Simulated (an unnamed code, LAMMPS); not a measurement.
# Settings and their price: ionic liquid EMIM+ methanesulfonate with Li salt at 450 K (144 atoms)

Density of this cell: 1.25 g/cm³. The cell holds 144 atoms: 36 C, 10 N, 73 H, 6 S, 18 O and 1 Li. Its edges and angles: a = 11.449 Å, b = 11.449 Å, c = 11.449 Å, α = 90.0°, β = 90.0°, γ = 90.0°. 5 EMIM+, 6 methanesulfonate, 1 Li+ placed at random, at 1.25 g/cm³; overlaps pushed apart, then 10 ps at 700 K with Joung-Cheatham ions (J. Phys. Chem. B 112, 9020 (2008)); MMFF94 bonds, angles, torsions, charges and radii (Halgren, J. Comput. Chem. 17, 490 (1996)) in harmonic and 12-6 forms; charges of ions scaled by 0.8. Snapshot after 30 ps at 450 K and fixed volume.

Geometry: as in the input.

Reference run: Kohn-Sham DFT, PBE+D4, PAW (set soft_2), plane waves (unnamed code), cutoff 420 eV, Γ point, fermi-dirac smearing of 0.05 eV.

```
r.m.s. force component                           : 1.12 eV/Å
pressure                                         : 3.269 GPa
gap (highest filled to lowest empty level) : 2.545 eV
SCF cycles                                       : 10
time                                             : 15 s on 8 threads of Arm Neoverse V1, shared host
```

**Question.** The same geometry is run again with each of these changes. How far do the results move, and how long does each run take?
- charge -1 (smearing 0.025 eV, spin polarised)
- norm-conserving potentials (1240 eV)
- functional PBEsol+D4
- k-mesh 2×2×2
- functional LDA (no dispersion)
- dispersion D3(BJ)
- scf.initial_density.chi_scale = 0.0 and scf.lower_state_search = "light"

Differences are against the plane-wave reference (Kohn-Sham DFT, PBE+D4, PAW (set soft_2), plane waves), whose r.m.s. force component is 1.12 eV/Å. Energies are set beside the reference only for runs with its functional, potentials and electron count. Times are for 8 threads of Arm Neoverse V1, shared host. The reference's time includes grids, which some other runs skip.

```tsv
run	Δ force, r.m.s. (meV/Å)	share of r.m.s. force (%)	Δ energy (meV/atom)	Δ pressure (GPa)	Δ gap (eV)	cycles	time	host memory (GiB)
reference	-	-	-	-	-	10	15 s	1.9
charge -1 (smearing 0.025 eV, spin polarised)	167	14.9	-	-	-	34	42 s	3.1
norm-conserving potentials (1240 eV)	10.3	0.921	-	2.0e-4	-0.0024	13	57 s	6.7
functional PBEsol+D4	137	12.2	-	-0.728	0.0331	10	14 s	1.9
k-mesh 2×2×2	1.28	0.114	0.119	3.0e-4	-0.007	10	1.8 min	12
functional LDA (no dispersion)	284	25.4	-	-2.40	0.0601	11	12 s	1.8
dispersion D3(BJ)	25.1	2.24	-	0.0357	0	10	12 s	1.9
scf.initial_density.chi_scale = 0.0 and scf.lower_state_search = "light"	0.017	0.0015	0	0	0	12	15 s	1.9
```

Among the changes of functional, dispersion, potentials or spin set against this reference, functional LDA (no dispersion) moves the forces most, by 284 meV/Å r.m.s. (25 %). Among numerical settings the force difference runs from 0.017 meV/Å (scf.initial_density.chi_scale = 0.0 and scf.lower_state_search = "light") to 1.3 meV/Å (k-mesh 2×2×2). 

[Logs are printed without paths, hosts, clocks, repeated set-up lines and the standing remarks that a program may print on its own settings, such as how far it seeks lower states.]

[Hosts, paths, dates, database ids (printed as entryN), source tags and the programs' standing remarks are cut or masked in the printed files.]

[The MMFF94 radii named for the starting cell were scaled by 0.96; in molecules described by MMFF94, hydrogen bound to N, O or S took a small fixed 12-6 site in their place.]
